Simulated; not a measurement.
# Collinear magnetic orders of YbMn2Sb2

Wanted: the moments of YbMn2Sb2 and the energy of each order that was tried.

Main program and level: unnamed code; PBE with U = 6 eV on Yb f; plane-wave spin-polarised DFT, collinear, default PAW files, self-consistent single point.

**Measured values to reproduce.**

For YbMn2Sb2, trigonal CaAl2Si2-type (bulk crystal), “Metallic behavior induced by potassium doping of the trigonal antiferromagnetic insulator EuMn2As2” (2016, arxiv:1606.03969) quotes earlier work: moment (ordered moment per Mn) 3.6 ± 0.1 μB [literature value compiled in a comparison table].

This is a report of a sequence of runs, with most program output left out.

In doubt: warnings of the run leave room for a lower electronic state (step 2), so energies may not be the lowest and differences between runs may mislead.

## Step 1: Set-up

The structure is trigonal, space group P-3m1 (No. 164). Conventional cell: a = 4.522 Å, b = 4.522 Å, c = 7.439 Å, α = 90.00°, β = 90.00°, γ = 120.00°. Nearest to Yb lie 6 Sb at 3.25 Å. Nearest to Mn lie 4 Sb at 2.68 to 2.76 Å. Sb has 4 Mn at 2.68 to 2.76 Å and 3 Yb at 3.25 Å nearest. Farther neighbours are not listed.

## Step 2: Run 1 (ferro +++)

A self-consistent run from these starting moments shows which magnetic state they lead to.

All moments start parallel, the simplest order.

Input file input.yaml:

```yaml
crystal:
  lattice:
    - [4.522, 0.0, 0.0]
    - [-2.261, 3.9161668759, 0.0]
    - [0.0, 0.0, 7.439]
  atoms:
    - { symbol: Yb, position: [0.0, 0.0, 0.0], spin: 1.0 }
    - { symbol: Mn, position: [0.3333333333, 0.6666666667, 0.62], spin: 3.5 }
    - { symbol: Mn, position: [0.6666666667, 0.3333333333, 0.38], spin: 3.5 }
    - { symbol: Sb, position: [0.3333333333, 0.6666666667, 0.26] }
    - { symbol: Sb, position: [0.6666666667, 0.3333333333, 0.74] }
magnetization:
  spin_polarized: true
kpoints:
  mp_grid: { grid: [10, 10, 6] }
hamiltonian:
  xc: pbe
  hubbard: { sites: [{ species: Yb, l: f, u_eff: 6.0 }] }
scf:
  occupations: { method: fermi_dirac, width: 0.15 }
checkpoint:
  write: ground.run
  compress: false
  write_wavefunctions: false
  write_every: 100000
```

The run is started by

```sh
$ dft run input.yaml --threads 4 --pin off --max-ram 8192MiB --backend cpu --events-out ev --progress --plain --runs-dir out
```

Elapsed: 2.4 min, on 4 threads of Arm Neoverse V1, shared host; peak memory 1.2 GiB; 9.3 min of CPU time.

Site moment by atom:

```csv
atom,site moment (μB)
Yb1,0.04
Mn2,3.78
Mn3,3.78
Sb4,-0.04
Sb5,-0.04
```

The run ends ferromagnetic, with moments up to 3.78 μB; some typed moments fell under 0.15 μB.

## Step 3: Run 2 (antiferro q=(0,1/2,1/2) +−+−+−)

Wavevectors q are in fractions of the reciprocal vectors of the first cell as typed.

Opposed moments come next.

To compare like with like, the orbital state of the lowest run so far is carried over.

This order needs a doubled cell of 10 atoms.

Input file input.yaml:

```yaml
crystal:
  lattice:
    - [4.522, 0.0, 0.0]
    - [-4.522, 7.8323337518, 0.0]
    - [-2.261, 3.9161668759, 7.439]
  atoms:
    - { symbol: Yb, position: [0.0, 0.0, 0.0], spin: 1.0 }
    - { symbol: Yb, position: [0.0, 0.5, 0.0], spin: -1.0 }
    - { symbol: Mn, position: [0.3333333333, 0.0233333333, 0.62], spin: 3.5 }
    - { symbol: Mn, position: [0.3333333333, 0.5233333333, 0.62], spin: -3.5 }
    - { symbol: Mn, position: [0.6666666667, 0.9766666666, 0.38], spin: 3.5 }
    - { symbol: Mn, position: [0.6666666667, 0.4766666666, 0.38], spin: -3.5 }
    - { symbol: Sb, position: [0.3333333333, 0.2033333333, 0.26] }
    - { symbol: Sb, position: [0.3333333333, 0.7033333333, 0.26] }
    - { symbol: Sb, position: [0.6666666667, 0.7966666666, 0.74] }
    - { symbol: Sb, position: [0.6666666667, 0.2966666666, 0.74] }
magnetization:
  spin_polarized: true
kpoints:
  mp_grid: { grid: [9, 9, 9] }
hamiltonian:
  xc: pbe
  hubbard:
    occupation_matrices:
      a0_more:
        matrix:
          - [0.9973, 0.0, 0.0, 0.0, 0.0, 0.0, 0.0011]
          - [0.0, 0.9975, 0.0, 0.0, -0.0011, 0.0, 0.0]
          - [0.0, 0.0, 0.9975, -0.0011, 0.0, 0.0, 0.0]
          - [0.0, 0.0, -0.0011, 0.9957, 0.0, 0.0, 0.0]
          - [0.0, -0.0011, 0.0, 0.0, 0.9957, 0.0, 0.0]
          - [0.0, 0.0, 0.0, 0.0, 0.0, 0.998, 0.0]
          - [0.0011, 0.0, 0.0, 0.0, 0.0, 0.0, 0.9964]
      a0_less:
        matrix:
          - [0.9977, 0.0, 0.0, 0.0, 0.0, 0.0, 0.0004]
          - [0.0, 0.9976, 0.0, 0.0, 0.0001, 0.0, 0.0]
          - [0.0, 0.0, 0.9976, 0.0001, 0.0, 0.0, 0.0]
          - [0.0, 0.0, 0.0001, 0.9958, 0.0, 0.0, 0.0]
          - [0.0, 0.0001, 0.0, 0.0, 0.9958, 0.0, 0.0]
          - [0.0, 0.0, 0.0, 0.0, 0.0, 0.998, 0.0]
          - [0.0004, 0.0, 0.0, 0.0, 0.0, 0.0, 0.9973]
    sites:
      - { site: 0, l: f, u_eff: 6.0, starting_ns: [{ spin: up, occupation_matrix: a0_more }, { spin: down, occupation_matrix: a0_less }] }
      - { site: 1, l: f, u_eff: 6.0, starting_ns: [{ spin: up, occupation_matrix: a0_less }, { spin: down, occupation_matrix: a0_more }] }
scf:
  occupations: { method: fermi_dirac, width: 0.15 }
  lower_state_search: "off"
checkpoint:
  write: ground.run
  compress: false
  write_wavefunctions: false
  write_every: 100000
```

The job ended after 5 min (4 threads; peak memory 6.9 GiB).

Site moment by atom:

| atom | site moment (μB) |
| --- | --- |
| Yb1 | -0.01 |
| Yb2 | 0.01 |
| Mn3 | 3.82 |
| Mn4 | -3.82 |
| Mn5 | 3.82 |
| Mn6 | -3.82 |
| Sb7 | -0.02 |
| Sb8 | 0.02 |
| Sb9 | -0.02 |
| Sb10 | 0.02 |

The run ends antiferromagnetic, with moments up to 3.82 μB; some typed moments fell under 0.15 μB, 56.1 meV an atom below the first run in free energy.

## Step 4: Order 3, typed as antiferro q=(0,0,1/2) +−+−−+

The density is converged from the given moments; the state reached depends on that start.

The shells start from the occupation matrices of the lowest run so far, in the hope that the orders share one orbital state.

This order needs a doubled cell of 10 atoms.

This run holds the same structure in another cell (b 9.044 → 4.522 Å, c 8.706 → 14.878 Å, α 58.7 → 90.0°, β 105.1 → 90.0°).

Input file input.yaml:

```yaml
crystal:
  lattice:
    - [4.522, 0.0, 0.0]
    - [-2.261, 3.9161668759, 0.0]
    - [0.0, 0.0, 14.878]
  atoms:
    - { symbol: Yb, position: [0.0, 0.0, 0.0], spin: 1.0 }
    - { symbol: Yb, position: [0.0, 0.0, 0.5], spin: -1.0 }
    - { symbol: Mn, position: [0.3333333333, 0.6666666667, 0.31], spin: 3.5 }
    - { symbol: Mn, position: [0.3333333333, 0.6666666667, 0.81], spin: -3.5 }
    - { symbol: Mn, position: [0.6666666667, 0.3333333333, 0.19], spin: -3.5 }
    - { symbol: Mn, position: [0.6666666667, 0.3333333333, 0.69], spin: 3.5 }
    - { symbol: Sb, position: [0.3333333333, 0.6666666667, 0.13] }
    - { symbol: Sb, position: [0.3333333333, 0.6666666667, 0.63] }
    - { symbol: Sb, position: [0.6666666667, 0.3333333333, 0.37] }
    - { symbol: Sb, position: [0.6666666667, 0.3333333333, 0.87] }
magnetization:
  spin_polarized: true
kpoints:
  mp_grid: { grid: [10, 10, 3] }
hamiltonian:
  xc: pbe
  hubbard:
    occupation_matrices:
      a0_more:
        matrix:
          - [0.9976, 0.0, 0.0, 0.0002, 0.0, 0.0, 0.0006]
          - [0.0, 0.997, 0.0, 0.0, -0.0005, 0.0002, 0.0]
          - [0.0, 0.0, 0.9976, -0.0003, 0.0, 0.0, 0.0001]
          - [0.0002, 0.0, -0.0003, 0.9968, 0.0, 0.0, -0.0002]
          - [0.0, -0.0005, 0.0, 0.0, 0.9952, 0.0002, 0.0]
          - [0.0, 0.0002, 0.0, 0.0, 0.0002, 0.998, 0.0]
          - [0.0006, 0.0, 0.0001, -0.0002, 0.0, 0.0, 0.9968]
      a0_less:
        matrix:
          - [0.9977, 0.0, 0.0, -0.0001, 0.0, 0.0, 0.0005]
          - [0.0, 0.9979, 0.0, 0.0, -0.0003, -0.0001, 0.0]
          - [0.0, 0.0, 0.9975, -0.0002, 0.0, 0.0, 0.0]
          - [-0.0001, 0.0, -0.0002, 0.9955, 0.0, 0.0, -0.0001]
          - [0.0, -0.0003, 0.0, 0.0, 0.9969, -0.0002, 0.0]
          - [0.0, -0.0001, 0.0, 0.0, -0.0002, 0.9979, 0.0]
          - [0.0005, 0.0, 0.0, -0.0001, 0.0, 0.0, 0.9971]
    sites:
      - { site: 0, l: f, u_eff: 6.0, starting_ns: [{ spin: up, occupation_matrix: a0_more }, { spin: down, occupation_matrix: a0_less }] }
      - { site: 1, l: f, u_eff: 6.0, starting_ns: [{ spin: up, occupation_matrix: a0_less }, { spin: down, occupation_matrix: a0_more }] }
scf:
  occupations: { method: fermi_dirac, width: 0.15 }
  lower_state_search: "off"
checkpoint:
  write: ground.run
  compress: false
  write_wavefunctions: false
  write_every: 100000
```

It took 2.2 min on 4 threads; peak memory 3.7 GiB; 8.6 min of CPU time.

Site moment by atom:

```csv
atom,site moment (μB)
Yb1,-0.01
Yb2,0.01
Mn3,3.84
Mn4,-3.84
Mn5,-3.84
Mn6,3.84
Sb7,0.01
Sb8,-0.01
Sb9,-0.01
Sb10,0.01
```

The run ends antiferromagnetic, with moments up to 3.84 μB; some typed moments fell under 0.15 μB, 95.2 meV an atom below the first run in free energy.

## Step 5: Run 4 (antiferro q=(0,0,1/2) +−−++−)

To compare like with like, the orbital state of the lowest run so far is carried over.

The cell is doubled to 10 atoms to hold this order.

Input file input.yaml:

```yaml
crystal:
  lattice:
    - [4.522, 0.0, 0.0]
    - [-2.261, 3.9161668759, 0.0]
    - [0.0, 0.0, 14.878]
  atoms:
    - { symbol: Yb, position: [0.0, 0.0, 0.0], spin: 1.0 }
    - { symbol: Yb, position: [0.0, 0.0, 0.5], spin: -1.0 }
    - { symbol: Mn, position: [0.3333333333, 0.6666666667, 0.31], spin: -3.5 }
    - { symbol: Mn, position: [0.3333333333, 0.6666666667, 0.81], spin: 3.5 }
    - { symbol: Mn, position: [0.6666666667, 0.3333333333, 0.19], spin: 3.5 }
    - { symbol: Mn, position: [0.6666666667, 0.3333333333, 0.69], spin: -3.5 }
    - { symbol: Sb, position: [0.3333333333, 0.6666666667, 0.13] }
    - { symbol: Sb, position: [0.3333333333, 0.6666666667, 0.63] }
    - { symbol: Sb, position: [0.6666666667, 0.3333333333, 0.37] }
    - { symbol: Sb, position: [0.6666666667, 0.3333333333, 0.87] }
magnetization:
  spin_polarized: true
kpoints:
  mp_grid: { grid: [10, 10, 3] }
hamiltonian:
  xc: pbe
  hubbard:
    occupation_matrices:
      a0_more:
        matrix:
          - [0.9978, 0.0, 0.0, 0.0, 0.0, 0.0, 0.0003]
          - [0.0, 0.9977, 0.0, 0.0, -0.0008, 0.0, 0.0]
          - [0.0, 0.0, 0.9977, -0.0008, 0.0, 0.0, 0.0]
          - [0.0, 0.0, -0.0008, 0.9962, 0.0, 0.0, 0.0]
          - [0.0, -0.0008, 0.0, 0.0, 0.9962, 0.0, 0.0]
          - [0.0, 0.0, 0.0, 0.0, 0.0, 0.998, 0.0]
          - [0.0003, 0.0, 0.0, 0.0, 0.0, 0.0, 0.9975]
      a0_less:
        matrix:
          - [0.9978, 0.0, 0.0, 0.0, 0.0, 0.0, 0.0005]
          - [0.0, 0.9975, 0.0, 0.0, 0.0002, 0.0, 0.0]
          - [0.0, 0.0, 0.9975, 0.0002, 0.0, 0.0, 0.0]
          - [0.0, 0.0, 0.0002, 0.9963, 0.0, 0.0, 0.0]
          - [0.0, 0.0002, 0.0, 0.0, 0.9963, 0.0, 0.0]
          - [0.0, 0.0, 0.0, 0.0, 0.0, 0.998, 0.0]
          - [0.0005, 0.0, 0.0, 0.0, 0.0, 0.0, 0.9969]
    sites:
      - { site: 0, l: f, u_eff: 6.0, starting_ns: [{ spin: up, occupation_matrix: a0_more }, { spin: down, occupation_matrix: a0_less }] }
      - { site: 1, l: f, u_eff: 6.0, starting_ns: [{ spin: up, occupation_matrix: a0_less }, { spin: down, occupation_matrix: a0_more }] }
scf:
  occupations: { method: fermi_dirac, width: 0.15 }
  lower_state_search: "off"
checkpoint:
  write: ground.run
  compress: false
  write_wavefunctions: false
  write_every: 100000
```

Wall time 55 s (4 threads); peak memory 2.1 GiB; 3.6 min of CPU time.

The run ends antiferromagnetic, with moments up to 3.84 μB; some typed moments fell under 0.15 μB, 95.2 meV an atom below the first run in free energy.

## Step 6: Order 5, typed as antiferro q=(0,1/2,0) +−−++−

The shells start from the occupation matrices of the lowest run so far, in the hope that the orders share one orbital state.

The cell is doubled to 10 atoms to hold this order.

This run holds the same structure in another cell (b 4.522 → 9.044 Å, c 14.878 → 7.439 Å).

input.yaml, the sections that differ from step 5:

```yaml
crystal:
  lattice:
    - [4.522, 0.0, 0.0]
    - [-4.522, 7.8323337518, 0.0]
    - [0.0, 0.0, 7.439]
  atoms:
    - { symbol: Yb, position: [0.0, 0.0, 0.0], spin: 1.0 }
    - { symbol: Yb, position: [0.0, 0.5, 0.0], spin: -1.0 }
    - { symbol: Mn, position: [0.3333333333, 0.3333333334, 0.62], spin: -3.5 }
    - { symbol: Mn, position: [0.3333333333, 0.8333333333, 0.62], spin: 3.5 }
    - { symbol: Mn, position: [0.6666666667, 0.1666666666, 0.38], spin: 3.5 }
    - { symbol: Mn, position: [0.6666666667, 0.6666666666, 0.38], spin: -3.5 }
    - { symbol: Sb, position: [0.3333333333, 0.3333333334, 0.26] }
    - { symbol: Sb, position: [0.3333333333, 0.8333333333, 0.26] }
    - { symbol: Sb, position: [0.6666666667, 0.1666666666, 0.74] }
    - { symbol: Sb, position: [0.6666666667, 0.6666666666, 0.74] }
kpoints:
  mp_grid: { grid: [10, 5, 6] }
# magnetization, hamiltonian, scf, checkpoint: as in step 5
```

The job ended after 4.8 min (4 threads; peak memory 4.4 GiB; 19 min of CPU time).

The run ends antiferromagnetic, with moments up to 3.84 μB; some typed moments fell under 0.15 μB, 81.3 meV an atom below the first run in free energy.

## Step 7: Run 6 (antiferro q=(0,0,1/2) +−+−+−)

To compare like with like, the orbital state of the lowest run so far is carried over.

This order needs a doubled cell of 10 atoms.

input.yaml, the sections that differ from step 6:

```yaml
crystal:
  lattice:
    - [4.522, 0.0, 0.0]
    - [-2.261, 3.9161668759, 0.0]
    - [0.0, 0.0, 14.878]
  atoms:
    - { symbol: Yb, position: [0.0, 0.0, 0.0], spin: 1.0 }
    - { symbol: Yb, position: [0.0, 0.0, 0.5], spin: -1.0 }
    - { symbol: Mn, position: [0.3333333333, 0.6666666667, 0.31], spin: 3.5 }
    - { symbol: Mn, position: [0.3333333333, 0.6666666667, 0.81], spin: -3.5 }
    - { symbol: Mn, position: [0.6666666667, 0.3333333333, 0.19], spin: 3.5 }
    - { symbol: Mn, position: [0.6666666667, 0.3333333333, 0.69], spin: -3.5 }
    - { symbol: Sb, position: [0.3333333333, 0.6666666667, 0.13] }
    - { symbol: Sb, position: [0.3333333333, 0.6666666667, 0.63] }
    - { symbol: Sb, position: [0.6666666667, 0.3333333333, 0.37] }
    - { symbol: Sb, position: [0.6666666667, 0.3333333333, 0.87] }
kpoints:
  mp_grid: { grid: [10, 10, 3] }
# magnetization, hamiltonian, scf, checkpoint: as in step 6
```

It took 1.9 min on 4 threads; peak memory 2 GiB.

The run ends antiferromagnetic, with moments up to 3.76 μB; some typed moments fell under 0.15 μB, 11.3 meV an atom below the first run in free energy.

## Step 8: Start 7: antiferro q=(0,0,1/2) +−+−−+

The same order again, its shells started from the orbital state of the lowest run.

Edit input.yaml of step 7 so:

```diff
@@ -10,4 +10,4 @@
     - { symbol: Mn, position: [0.3333333333, 0.6666666667, 0.81], spin: -3.5 }
-    - { symbol: Mn, position: [0.6666666667, 0.3333333333, 0.19], spin: 3.5 }
-    - { symbol: Mn, position: [0.6666666667, 0.3333333333, 0.69], spin: -3.5 }
+    - { symbol: Mn, position: [0.6666666667, 0.3333333333, 0.19], spin: -3.5 }
+    - { symbol: Mn, position: [0.6666666667, 0.3333333333, 0.69], spin: 3.5 }
     - { symbol: Sb, position: [0.3333333333, 0.6666666667, 0.13] }
```

Run time: 56 s. Hardware: 4 threads; peak memory 2.1 GiB.

The run ends antiferromagnetic, with moments up to 3.84 μB; some typed moments fell under 0.15 μB, 95.2 meV an atom below the first run in free energy.

It ends on the same state as the earlier run of this order.

(Part 1 of 2 ends here.)

[Logs and program files are shortened in this print: banners, set-up blocks, solver, clock and traceback lines can be left out without a mark of their own.]

[Logs are printed without paths, hosts, clocks, repeated set-up lines and the standing remarks that a program may print on its own settings, such as how far it seeks lower states.]

[Hosts, paths, dates, database ids (printed as entryN), source tags and the programs' standing remarks are cut or masked in the printed files.]

[Where a cell is said to come from a database of computed structures, the database is the Materials Project.]
